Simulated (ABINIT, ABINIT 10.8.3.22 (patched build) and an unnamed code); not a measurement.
**CaS (Oldhamite): one GW calculation in two programs**

Aim: repeat a many-body step on CaS (Oldhamite) in a second program.

Program: ABINIT 10.8.3.22 (patched build) and the unnamed code. Level of theory: LDA and many-body steps on it, plane waves. Results are calculated unless marked as measured.

The database entry behind the starting cell differs from later determinations by our own check (0.1 to 0.3 % short, probably kX units), so it need not match the best structure at ambient conditions.

### 1. Starting point

Symmetry: Fm-3m, No. 225, cubic system. Conventional cell: a = 5.686 Å, b = 5.686 Å, c = 5.686 Å, α = 90.00°, β = 90.00°, γ = 90.00°. Nearest to Ca lie 6 S at 2.84 Å. S has 6 Ca at 2.84 Å nearest. Farther neighbours and most contacts between anions are not listed.

The cell and positions come from the Crystallography Open Database and are kept as given unless a step says otherwise.

### 2. Empty states on the mesh, 4×4×4 mesh, 122 bands

This step: ABINIT 10.8.3.22 (patched build); DFT, LDA, plane waves, norm-conserving pseudopotentials.

The sums over transitions need many empty states on a uniform mesh; this step solves for them.

run.abi reads:

```
acell 3*1.0 Angstrom
rprim 
  -0.000000000000 2.843000000000 2.843000000000
  2.843000000000 -0.000000000000 2.843000000000
  2.843000000000 2.843000000000 -0.000000000000
ntypat 2
znucl 20 16
natom 2
typat 1 2
xred 
  0.000000000000 0.000000000000 0.000000000000
  0.500000000000 0.500000000000 0.500000000000
pp_dirpath "pseudos"
pseudos "Ca.upf, S.upf"
ecut 30
ngkpt 4 4 4
nshiftk 1
shiftk 0 0 0
kptopt 1
chksymbreak 0
iscf -2
irdden 1
istwfk *1
nband 122
nbdbuf 10
tolwfr 1e-09
nstep 60
prtvol 0
indata_prefix "in"
outdata_prefix "out"
tmpdata_prefix "tmp"
```

Launch:

```
abinit run.abi > log
```

Numbers of over 12 decimals in the logs are rounded to 6 here.

The log of the run:

```text
.Version 10.8.3.22 of ABINIT. v10.8.2 released Aug 2026.

 Symmetries : space group Fm -3 m (#225); Bravais cF (face-center cubic)
[... echo of the input left out ...]
== DATASET  1 ==================================================================
-   mpi_nproc: 1, omp_nthreads: -1 (-1 if OMP is not activated)

--- !DatasetInfo
iteration_state: {dtset: 1, }
dimensions: {natom: 2, nkpt: 8, mband: 122, nsppol: 1, nspinor: 1, nspden: 1, mpw: 2468, }
cutoff_energies: {ecut:  30.0, pawecutdg:  -1.0, }
[...]
3.19024    3.19140    3.19140    3.19140    3.25594    3.25594    3.29288    3.29288
   3.29288    3.32696    3.42977    3.46411    3.46411    3.46411    3.54540    3.66348
   3.66404    3.66463
 prteigrs : prtvol=0 or 1, do not print more k-points.

== END DATASET(S) ==============================================================
================================================================================

 -outvars: echo values of variables after computation  --------
            nband         122
             nkpt           8
          spgroup         225
 [... the other variables as echoed above ...]

 Calculation completed.
```

Elapsed: 47 s, on 1 MPI rank of Arm Neoverse V2, shared host; peak memory 0.1 GiB.

This step gave:

```
gap                                                           : 2.141 eV
k of the valence top                                          : 0, 0, 0
k of the conduction bottom                                    : 0.5, 0.5, 0
least direct gap                                              : 2.965 eV
k points computed                                             : 8
lowest point of the top converged band, above the valence top : 85.6002 eV
```

On this mesh the gap is 2.141 eV.

The density comes from a self-consistent run that is not shown.

### 3. Screening, 4×4×4 mesh, 50 bands, screening to 114.3 eV

The RPA dielectric matrix is built and inverted for each q.

This step: RPA screening on LDA, plane waves, norm-conserving pseudopotentials.

run.abi: that of step 2 with these lines changed.

```diff
@@ -20,10 +20,11 @@
 chksymbreak 0
-iscf -2
-irdden 1
 istwfk *1
-nband 122
-nbdbuf 10
-tolwfr 1e-09
-nstep 60
-prtvol 0
+occopt 1
+irdwfk 1
+optdriver 3
+nband 50
+ecuteps 4.2
+inclvkb 2
+awtr 1
+symchi 1
 indata_prefix "in"
```

Launch:

```
abinit run.abi > log
```

The log of the run:

```text
.Version 10.8.3.22 of ABINIT. v10.8.2 released Aug 2026.

 Symmetries : space group Fm -3 m (#225); Bravais cF (face-center cubic)
[... echo of the input left out ...]
== DATASET  1 ==================================================================
-   mpi_nproc: 1, omp_nthreads: -1 (-1 if OMP is not activated)

--- !DatasetInfo
iteration_state: {dtset: 1, }
dimensions: {natom: 2, nkpt: 8, mband: 50, nsppol: 1, nspinor: 1, nspden: 1, mpw: 2468, }
cutoff_energies: {ecut:  30.0, pawecutdg:  -1.0, }
electrons: {nelect:   1.60000000E+01, charge:   0.00000000E+00, occopt:   1.00000000E+00, tsmear:   1.00000000E-02, }

 SCREENING: Calculation of the susceptibility and dielectric matrices

 Based on a program developped by R.W. Godby, V. Olevano, G. Onida, and L. Reining.
 Incorporated in ABINIT by V. Olevano, G.-M. Rignanese, and M. Torrent.
.Using double precision arithmetic ; gwpc =  8

[... cell and pseudopotentials left out ...]
--------------------------------------------------------------------------------

 ==== K-mesh for the wavefunctions ====
 Number of points in the irreducible wedge :     8
[... list of points left out ...]
 Together with 48 symmetry operations and time-reversal symmetry
 yields    64 points in the full Brillouin Zone.

 ==== Q-mesh for the screening function ====
 Number of points in the irreducible wedge :     8
[... list of points left out ...]
 Together with 48 symmetry operations and time-reversal symmetry
 yields    64 points in the full Brillouin Zone.

 setmesh: FFT mesh size selected  =    25x   25x   25
          total number of points  =        15625

 vcoul_init : cutoff-mode = AUXILIARY_FUNCTION
 q-points for optical limit:   1
     1)      0.000010    0.000020    0.000030

- screening: taking advantage of time-reversal symmetry
- Maximum band index for partially occupied states nbvw = 8
- Remaining bands to be divided among processors   nbcw = 42
- Number of bands treated by each node ~42

 Number of electrons calculated from density =   16.0000; Expected =   16.0000
 average of density, n =  0.051590
 r_s =    1.6664
 omega_plasma =   21.9097 [eV]

 calculating chi0 at frequencies [eV] :
  1    0.000000E+00    0.000000E+00
  2    0.000000E+00    2.190973E+01

--------------------------------------------------------------------------------
  q-point number  1        q = ( 0.000000, 0.000000, 0.000000) [r.l.u.]
--------------------------------------------------------------------------------
[... chi0 elements left out ...]
 For q-point:  0.000010 0.000020 0.000030
  dielectric constant =   5.4187
  dielectric constant without local fields =   6.3226

  Average fulfillment of the sum rule on Im[epsilon] for q-point    1 :     57.58  [%]
[... wings left out ...]
  q-point number  2        q = ( 0.250000, 0.000000, 0.000000) [r.l.u.]
--------------------------------------------------------------------------------
[... chi0 elements left out ...]
  Average fulfillment of the sum rule on Im[epsilon] for q-point    2 :     71.50  [%]

 [... 6 further q-points ...]
```

Wall time 13 s (1 MPI rank); peak memory 0.19 GiB.

Numbers from this step:

| Item | Value |
| --- | --- |
| ε∞ with local fields, on this mesh, along the program's q direction | 5.419 |
| the same without local fields | 6.323 |
| plasma frequency | 21.91 eV |
| plane waves in the screening matrix | 137 |

Local fields lower ε∞ by 14 %. On a Γ-centred mesh this coarse the value itself is usually too large, while a short band sum pulls it down.

### 4. ABINIT, norm-conserving, Godby-Needs plasmon pole

The self-energy is evaluated for the states that the input lists, and the levels follow from it, in one-shot runs by the linearised quasiparticle equation.

This step: G0W0 on LDA, plane waves, norm-conserving pseudopotentials.

run.abi: that of step 3 with these lines changed.

```diff
@@ -23,8 +23,17 @@
 irdwfk 1
-optdriver 3
+optdriver 4
 nband 50
+gwcalctyp 0
+ecutsigx 30
+symsigma 1
+nkptgw 2
+kptgw 
+  0.0000000000 0.0000000000 0.0000000000
+  0.5000000000 0.5000000000 0.0000000000
+bdgw 
+  6 12
+  7 10
 ecuteps 4.2
-inclvkb 2
-awtr 1
-symchi 1
+irdscr 1
+ppmodel 1
 indata_prefix "in"
```

Launch:

```
abinit run.abi > log
```

The log of the run:

```text
.Version 10.8.3.22 of ABINIT. v10.8.2 released Aug 2026.

 Symmetries : space group Fm -3 m (#225); Bravais cF (face-center cubic)
[... echo of the input left out ...]
== DATASET  1 ==================================================================
-   mpi_nproc: 1, omp_nthreads: -1 (-1 if OMP is not activated)

--- !DatasetInfo
iteration_state: {dtset: 1, }
dimensions: {natom: 2, nkpt: 8, mband: 50, nsppol: 1, nspinor: 1, nspden: 1, mpw: 2468, }
cutoff_energies: {ecut:  30.0, pawecutdg:  -1.0, }
electrons: {nelect:   1.60000000E+01, charge:   0.00000000E+00, occopt:   1.00000000E+00, tsmear:   1.00000000E-02, }

 SIGMA: Calculation of the GW corrections

 Based on a program developped by R.W. Godby, V. Olevano, G. Onida, and L. Reining.
 Incorporated in ABINIT by V. Olevano, G.-M. Rignanese, and M. Torrent.
.Using double precision arithmetic ; gwpc =  8

[... cell and pseudopotentials left out ...]
--------------------------------------------------------------------------------

 ==== K-mesh for the wavefunctions ====
 Number of points in the irreducible wedge :     8
[... list of points left out ...]
 Together with 48 symmetry operations and time-reversal symmetry
 yields    64 points in the full Brillouin Zone.

 ==== Q-mesh for screening function ====
 Number of points in the irreducible wedge :     8
[... list of points left out ...]
 Together with 48 symmetry operations and time-reversal symmetry
 yields    64 points in the full Brillouin Zone.

 vcoul_init : cutoff-mode = AUXILIARY_FUNCTION
 q-points for optical limit:   1
     1)      0.000010    0.000020    0.000030
 setmesh: FFT mesh size selected  =    40x   40x   40
          total number of points  =        64000

 Number of electrons calculated from density =   16.0000; Expected =   16.0000
 average of density, n =  0.051590
 r_s =    1.6664
 omega_plasma =   21.9097 [eV]

 === KS Band Gaps ===
  >>>> For spin  1
   Minimum direct gap =   2.9650 [eV], located at k-point      :   0.5000  0.5000  0.0000
   Fundamental gap    =   2.1409 [eV], Top of valence bands at :   0.0000  0.0000  0.0000
                                       Bottom of conduction at :   0.5000  0.5000  0.0000
 SIGMA fundamental parameters:
 PLASMON POLE MODEL  1
 number of plane-waves for SigmaX                 2421
 number of plane-waves for SigmaC and W            137
 number of plane-waves for wavefunctions          2421
 number of bands                                    50
 number of independent spin polarizations            1
 number of spinorial components                      1
 number of k-points in IBZ                           8
 number of q-points in IBZ                           8
 number of symmetry operations                      48
 number of k-points in BZ                           64
 number of q-points in BZ                           64
 number of frequencies for dSigma/dE                 9
 frequency step for dSigma/dE [eV]                0.25
 number of omega for Sigma on real axis              0
 max omega for Sigma on real axis  [eV]           0.00
 zcut for avoiding poles [eV]                     0.10

 EPSILON^-1 parameters (SCR file):
 dimension of the eps^-1 matrix on file            137
 dimension of the eps^-1 matrix used               137
 number of plane-waves for wavefunctions          2421
 number of bands                                    50
 number of q-points in IBZ                           8
 number of frequencies                               2
 number of real frequencies                          1
 number of imag frequencies                          1

 matrix elements of self-energy operator (all in [eV])

 Perturbative Calculation

--- !SelfEnergy_ee
iteration_state: {dtset: 1, }
kpoint     : [   0.000,    0.000,    0.000, ]
spin       : 1
KS_gap     :    3.902
QP_gap     :    5.459
Delta_QP_KS:    1.556
data: !SigmaeeData |
     Band     E0 <VxcDFT>   SigX SigC(E0)      Z dSigC/dE  Sig(E)    E-E0       E
        6   4.004 -13.024 -16.098   2.136   0.784  -0.276 -13.759  -0.735   3.268
        7   4.004 -13.024 -16.098   2.136   0.784  -0.276 -13.759  -0.735   3.268
        8   4.004 -13.024 -16.098   2.136   0.784  -0.276 -13.759  -0.735   3.268
        9   7.906  -9.868  -5.092  -3.769   0.816  -0.226  -9.047   0.821   8.727
       10   7.968 -12.379  -6.169  -4.034   0.809  -0.236 -10.618   1.762   9.730
       11   7.968 -12.379  -6.169  -4.034   0.809  -0.236 -10.618   1.762   9.730
       12   7.968 -12.379  -6.169  -4.034   0.809  -0.236 -10.618   1.762   9.730

--- !SelfEnergy_ee
iteration_state: {dtset: 1, }
kpoint     : [   0.500,    0.500,    0.000, ]
spin       : 1
KS_gap     :    2.965
QP_gap     :    5.050
Delta_QP_KS:    2.085
data: !SigmaeeData |
     Band     E0 <VxcDFT>   SigX SigC(E0)      Z dSigC/dE  Sig(E)    E-E0       E
        7   3.180 -12.597 -15.985   2.343   0.781  -0.280 -13.413  -0.816   2.364
        8   3.180 -12.597 -15.985   2.343   0.781  -0.280 -13.413  -0.816   2.364
        9   6.144 -10.499  -5.428  -3.519   0.818  -0.222  -9.229   1.269   7.414
       10   9.468 -15.088  -8.111  -4.120   0.803  -0.245 -12.794   2.294  11.762

== END DATASET(S) ==============================================================
================================================================================

 -outvars: echo values of variables after computation  --------
           etotal      0.0000000000E+00
            nband          50
             nkpt           8
          spgroup         225
 [... the other variables as echoed above ...]

 Calculation completed.
```

Wall time 6.3 s (1 MPI rank); peak memory 0.2 GiB.

This step gave:

```yaml
g0w0_gap_on_the_points_computed: 4.146 eV
starting_gap_on_the_mesh: 2.141 eV
k_of_the_valence_top: 0, 0, 0
k_of_the_conduction_bottom: 0.5, 0.5, 0
z_at_the_valence_top: 0.784
z_at_the_conduction_bottom: 0.818
least_direct_g0w0_gap_on_the_computed_points: 5.05 eV
```

The gap on the mesh goes from 2.14 eV to 4.15 eV, a correction of +2.01 eV.

### 5. Screening, 4×4×4 mesh, 50 bands, screening to 114.3 eV

This step: RPA screening on LDA, plane waves, norm-conserving pseudopotentials.

run.abi: that of step 4 with these lines changed.

```diff
@@ -23,17 +23,14 @@
 irdwfk 1
-optdriver 4
+optdriver 3
 nband 50
-gwcalctyp 0
-ecutsigx 30
-symsigma 1
-nkptgw 2
-kptgw 
-  0.0000000000 0.0000000000 0.0000000000
-  0.5000000000 0.5000000000 0.0000000000
-bdgw 
-  6 12
-  7 10
 ecuteps 4.2
-irdscr 1
-ppmodel 1
+inclvkb 2
+awtr 1
+symchi 1
+gwcalctyp 2
+nfreqre 16
+freqremax 40 eV
+nfreqim 8
+spmeth 1
+nomegasf 120
 indata_prefix "in"
```

Launch:

```
abinit run.abi > log
```

The log of the run:

```text
.Version 10.8.3.22 of ABINIT. v10.8.2 released Aug 2026.

 Symmetries : space group Fm -3 m (#225); Bravais cF (face-center cubic)
[... echo of the input left out ...]
== DATASET  1 ==================================================================
-   mpi_nproc: 1, omp_nthreads: -1 (-1 if OMP is not activated)

--- !DatasetInfo
iteration_state: {dtset: 1, }
dimensions: {natom: 2, nkpt: 8, mband: 50, nsppol: 1, nspinor: 1, nspden: 1, mpw: 2468, }
cutoff_energies: {ecut:  30.0, pawecutdg:  -1.0, }
electrons: {nelect:   1.60000000E+01, charge:   0.00000000E+00, occopt:   1.00000000E+00, tsmear:   1.00000000E-02, }

 SCREENING: Calculation of the susceptibility and dielectric matrices

 Based on a program developped by R.W. Godby, V. Olevano, G. Onida, and L. Reining.
 Incorporated in ABINIT by V. Olevano, G.-M. Rignanese, and M. Torrent.
.Using double precision arithmetic ; gwpc =  8

[... cell and pseudopotentials left out ...]
--------------------------------------------------------------------------------

 ==== K-mesh for the wavefunctions ====
 Number of points in the irreducible wedge :     8
[... list of points left out ...]
 Together with 48 symmetry operations and time-reversal symmetry
 yields    64 points in the full Brillouin Zone.

 ==== Q-mesh for the screening function ====
 Number of points in the irreducible wedge :     8
[... list of points left out ...]
 Together with 48 symmetry operations and time-reversal symmetry
 yields    64 points in the full Brillouin Zone.

 setmesh: FFT mesh size selected  =    25x   25x   25
          total number of points  =        15625

 vcoul_init : cutoff-mode = AUXILIARY_FUNCTION
 q-points for optical limit:   1
     1)      0.000010    0.000020    0.000030

- screening: taking advantage of time-reversal symmetry
- Maximum band index for partially occupied states nbvw = 8
- Remaining bands to be divided among processors   nbcw = 42
- Number of bands treated by each node ~42

 Number of electrons calculated from density =   16.0000; Expected =   16.0000
 average of density, n =  0.051590
 r_s =    1.6664
 omega_plasma =   21.9097 [eV]

 calculating chi0 at frequencies [eV] :
  1    0.000000E+00    0.000000E+00
  2    2.666667E+00    0.000000E+00
  3    5.333333E+00    0.000000E+00
[...]
23    0.000000E+00    5.580027E+01
 24    0.000000E+00    7.856738E+01

--------------------------------------------------------------------------------
  q-point number  1        q = ( 0.000000, 0.000000, 0.000000) [r.l.u.]
--------------------------------------------------------------------------------
[... chi0 elements left out ...]
  [... further frequencies ...]

 No. of calculated frequencies >  15, stop printing
 For q-point:  0.000010 0.000020 0.000030
  dielectric constant =   5.4484
  dielectric constant without local fields =   6.3601

  Average fulfillment of the sum rule on Im[epsilon] for q-point    1 :     57.58  [%]
[... wings left out ...]
  q-point number  2        q = ( 0.250000, 0.000000, 0.000000) [r.l.u.]
--------------------------------------------------------------------------------
[... chi0 elements left out ...]
  [... further frequencies ...]

 No. of calculated frequencies >  15, stop printing
  Average fulfillment of the sum rule on Im[epsilon] for q-point    2 :     71.50  [%]

 [... 6 further q-points ...]
```

Wall time 21 s (1 MPI rank); peak memory 0.23 GiB.

This step gave:

- ε∞ with local fields, on this mesh, along the program's q direction: 5.448
- the same without local fields: 6.360
- plasma frequency: 21.91 eV
- plane waves in the screening matrix: 137

[end of part 1 of 2]

[Paths, hosts, dates, memory and timing lines, banners, echoed tables and standing remarks are left out of the program output.]

[Logs are printed without paths, hosts, clocks, repeated set-up lines and the standing remarks that a program may print on its own settings, such as how far it seeks lower states.]

[Runs of the session that timed out or met a known fault of the program may be left out.]

[Hosts, paths, dates, database ids (printed as entryN), source tags and the programs' standing remarks are cut or masked in the printed files.]

[G0W0 gaps are taken among the corrected bands and points alone; a level outside them can change the order at an edge.]

[Where the unnamed code stands beside ABINIT at settings called matched, ABINIT's density can come from a denser mesh and the files from another edition; pairs whose starting gaps differed by over 0.03 eV were left out, so agreement reads better than it is.]
